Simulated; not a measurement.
**Magnetic state of MnAu4 from several starts**

Wanted: the moments of MnAu4 and the energy of each order that was tried.

Program: an electronic-structure code. Level of theory: LDA; plane-wave spin-polarised DFT, collinear, default PAW files, self-consistent single point. Results are calculated unless marked as measured.

Report form: the programs' logs are mostly left out.

## (1) The structure

The structure is tetragonal, space group I4/m (No. 87). Conventional cell: a = 6.531 Å, b = 6.531 Å, c = 4.002 Å, α = 90.00°, β = 90.00°, γ = 90.00°. Nearest to Mn lie 12 Au at 2.86 to 2.93 Å. Nearest to Au lie 9 Au at 2.85 to 2.98 Å and 3 Mn at 2.86 to 2.93 Å. Farther neighbours are not listed.

Coordinates:

```cif
data_structure
_symmetry_space_group_name_H-M 'I4/m'
_symmetry_Int_Tables_number 87
_cell_length_a 6.5306
_cell_length_b 6.5306
_cell_length_c 4.0021
_cell_angle_alpha 90.000
_cell_angle_beta 90.000
_cell_angle_gamma 90.000
_cell_volume 170.68
loop_
_atom_site_label
_atom_site_type_symbol
_atom_site_symmetry_multiplicity
_atom_site_Wyckoff_symbol
_atom_site_fract_x
_atom_site_fract_y
_atom_site_fract_z
_atom_site_occupancy
Mn1 Mn 2 a 0.00000 0.00000 0.00000 1
Au1 Au 8 h 0.79539 0.39846 0.00000 1
```

## (2) Start 1: ferro +

A self-consistent run from these starting moments shows which magnetic state they lead to.

All moments start parallel, the simplest order.

Input file input.yaml:

```yaml
crystal:
  lattice:
    - [-3.2652766479, 3.2652766479, 2.0010586799]
    - [3.2652766479, -3.2652766479, 2.0010586799]
    - [3.2652766479, 3.2652766479, -2.0010586799]
  atoms:
    - { symbol: Mn, position: [0.0, 0.0, 0.0], spin: 3.5 }
    - { symbol: Au, position: [0.60154496, 0.79538826, 0.39693323] }
    - { symbol: Au, position: [0.79538826, 0.39845504, 0.1938433] }
    - { symbol: Au, position: [0.20461174, 0.60154496, 0.8061567] }
    - { symbol: Au, position: [0.39845504, 0.20461174, 0.60306677] }
magnetization:
  spin_polarized: true
kpoints:
  mp_grid: { grid: [14, 14, 14] }
hamiltonian:
  xc: lda
scf:
  occupations: { method: fermi_dirac, width: 0.1 }
  lower_state_search: "off"
checkpoint:
  write: ground.run
  compress: false
  write_wavefunctions: false
  write_every: 100000
```

The run is started by

```
> dft run input.yaml --threads 4 --pin off --max-ram 8192MiB --backend cpu --events-out ev --progress --plain --runs-dir out
```

Run time: 76 s. Hardware: 4 threads of Arm Neoverse V1, shared host; peak memory 2.1 GiB.

Site moment by atom:

```tsv
atom	site moment (μB)
Mn1	3.91
Au2	0.03
Au3	0.03
Au4	0.03
Au5	0.03
```

The run ends ferromagnetic, with moments up to 3.91 μB.

## (3) Order 2, typed as antiferro q=(0,1/2,0) +−

Wavevectors q are in fractions of the reciprocal vectors of the first cell as typed.

Opposed moments come next; the k mesh has the same density, so that energies compare.

This order needs a doubled cell of 10 atoms.

input.yaml, the sections that differ from step 2:

```yaml
crystal:
  lattice:
    - [-3.2652766479, 3.2652766479, 2.0010586799]
    - [6.5305532958, -6.5305532958, 4.0021173598]
    - [3.2652766479, 3.2652766479, -2.0010586799]
  atoms:
    - { symbol: Mn, position: [0.0, 0.0, 0.0], spin: 3.5 }
    - { symbol: Mn, position: [0.0, 0.5, 0.0], spin: -3.5 }
    - { symbol: Au, position: [0.60154496, 0.39769413, 0.39693323] }
    - { symbol: Au, position: [0.60154496, 0.89769413, 0.39693323] }
    - { symbol: Au, position: [0.79538826, 0.19922752, 0.1938433] }
    - { symbol: Au, position: [0.79538826, 0.69922752, 0.1938433] }
    - { symbol: Au, position: [0.20461174, 0.30077248, 0.8061567] }
    - { symbol: Au, position: [0.20461174, 0.80077248, 0.8061567] }
    - { symbol: Au, position: [0.39845504, 0.10230587, 0.60306677] }
    - { symbol: Au, position: [0.39845504, 0.60230587, 0.60306677] }
kpoints:
  mp_grid: { grid: [14, 7, 14] }
# magnetization, hamiltonian, scf, checkpoint: as in step 2
```

Wall time 2.3 s (4 threads); peak memory 0.32 GiB.

The program refused the input before any cycle.

## (4) Start 3: antiferro q=(1/2,1/2,1/2) +−

The density is converged from the given moments; the state reached depends on that start.

This order needs a doubled cell of 10 atoms.

input.yaml, the sections that differ from step 3:

```yaml
crystal:
  lattice:
    - [-6.5305532958, 6.5305532958, 4.0021173598]
    - [0.0, 0.0, 4.0021173598]
    - [0.0, 6.5305532958, 0.0]
  atoms:
    - { symbol: Mn, position: [0.0, 0.0, 0.0], spin: 3.5 }
    - { symbol: Mn, position: [0.5, 0.0, 0.0], spin: -3.5 }
    - { symbol: Au, position: [0.704611735, 0.79538826, 0.39693323] }
    - { symbol: Au, position: [0.204611735, 0.79538826, 0.39693323] }
    - { symbol: Au, position: [0.10154496, 0.39845504, 0.1938433] }
    - { symbol: Au, position: [0.60154496, 0.39845504, 0.1938433] }
    - { symbol: Au, position: [0.39845504, 0.60154496, 0.8061567] }
    - { symbol: Au, position: [0.89845504, 0.60154496, 0.8061567] }
    - { symbol: Au, position: [0.795388265, 0.20461174, 0.60306677] }
    - { symbol: Au, position: [0.295388265, 0.20461174, 0.60306677] }
kpoints:
  mp_grid: { grid: [7, 14, 14] }
# magnetization, hamiltonian, scf, checkpoint: as in step 3
```

It took 1.8 min on 4 threads; peak memory 3.8 GiB; 6.9 min of CPU time.

Site moment by atom:

```tsv
atom	site moment (μB)
Mn1	3.97
Mn2	-3.97
Au3	0.02
Au4	-0.02
Au5	0.02
Au6	-0.02
Au7	-0.02
Au8	0.02
Au9	-0.02
Au10	0.02
```

The run ends antiferromagnetic, with moments up to 3.97 μB, 19.3 meV an atom above the first run in free energy.

## (5) Start 4: antiferro q=(0,0,1/2) +−

The cell is doubled to 10 atoms to hold this order.

This run holds the same structure in another cell (a 10.065 → 5.033 Å, b 4.002 → 5.033 Å, c 6.531 → 10.065 Å, α 90.0 → 99.1°, β 49.5 → 99.1°, γ 66.6 → 133.1°).

input.yaml, the sections that differ from step 4:

```yaml
crystal:
  lattice:
    - [-3.2652766479, 3.2652766479, 2.0010586799]
    - [3.2652766479, -3.2652766479, 2.0010586799]
    - [6.5305532958, 6.5305532958, -4.0021173598]
  atoms:
    - { symbol: Mn, position: [0.0, 0.0, 0.0], spin: 3.5 }
    - { symbol: Mn, position: [0.0, 0.0, 0.5], spin: -3.5 }
    - { symbol: Au, position: [0.60154496, 0.79538826, 0.198466615] }
    - { symbol: Au, position: [0.60154496, 0.79538826, 0.698466615] }
    - { symbol: Au, position: [0.79538826, 0.39845504, 0.09692165] }
    - { symbol: Au, position: [0.79538826, 0.39845504, 0.59692165] }
    - { symbol: Au, position: [0.20461174, 0.60154496, 0.40307835] }
    - { symbol: Au, position: [0.20461174, 0.60154496, 0.90307835] }
    - { symbol: Au, position: [0.39845504, 0.20461174, 0.301533385] }
    - { symbol: Au, position: [0.39845504, 0.20461174, 0.801533385] }
kpoints:
  mp_grid: { grid: [14, 14, 7] }
# magnetization, hamiltonian, scf, checkpoint: as in step 4
```

Wall time 2.5 min (4 threads); peak memory 6.2 GiB; 9.6 min of CPU time.

The run ends antiferromagnetic, with moments up to 3.95 μB, 16.1 meV an atom above the first run in free energy.

## (6) Ranking

Lowest of the starts tried; no proof of the ground state. Ranking, by row:

```tsv
typed order	final state	order kept	energy over the lowest (meV an atom)	energy (meV a magnetic atom)	largest moment (μB)	net moment (μB a cell)	atoms
ferro +	ferromagnetic	yes	0	0	3.913	4.073	5
antiferro q=(0,0,1/2) +-	antiferromagnetic	yes	16.05	80.27	3.948	0	10
antiferro q=(1/2,1/2,1/2) +-	antiferromagnetic	yes	19.29	96.45	3.969	0	10
```

## (7) What came out

```
lowest state found                : ferromagnetic (typed ferro +)
largest site moment in that state : 3.91 μB
net moment a cell in that state   : 4.07 μB
next state                        : antiferromagnetic, 80.3 meV a magnetic atom higher
```

**Reading.** Of the runs that finished, the ferromagnetic state from the start «ferro +» lies lowest, with moments up to 3.91 μB, 80 meV a magnetic atom below the next, an antiferromagnetic state. The moments on Mn change by no more than 2 % between the orders, so they keep their size. Not in the ranking, since the run did not finish: «antiferro q=(0,1/2,0) +−».

**Limits.** Only free energies at a smearing of 0.1 eV are compared; with states at the Fermi level the differences shift at zero width. Only 3 distinct collinear end states were compared; further patterns, canted and longer-period orders are not in the ranking. The cell is a computed entry of a database, at its computed volume; whether it is the phase that this substance takes at low temperature was not checked, so the results belong to this structure alone. The program's own search for lower states was off in the run that this rests on.

[Logs and program files are shortened in this print: banners, set-up blocks, solver, clock and traceback lines can be left out without a mark of their own.]

[Logs are printed without paths, hosts, clocks, repeated set-up lines and the standing remarks that a program may print on its own settings, such as how far it seeks lower states.]

[Hosts, paths, dates, database ids (printed as entryN), source tags and the programs' standing remarks are cut or masked in the printed files.]

[Where a cell is said to come from a database of computed structures, the database is the Materials Project.]
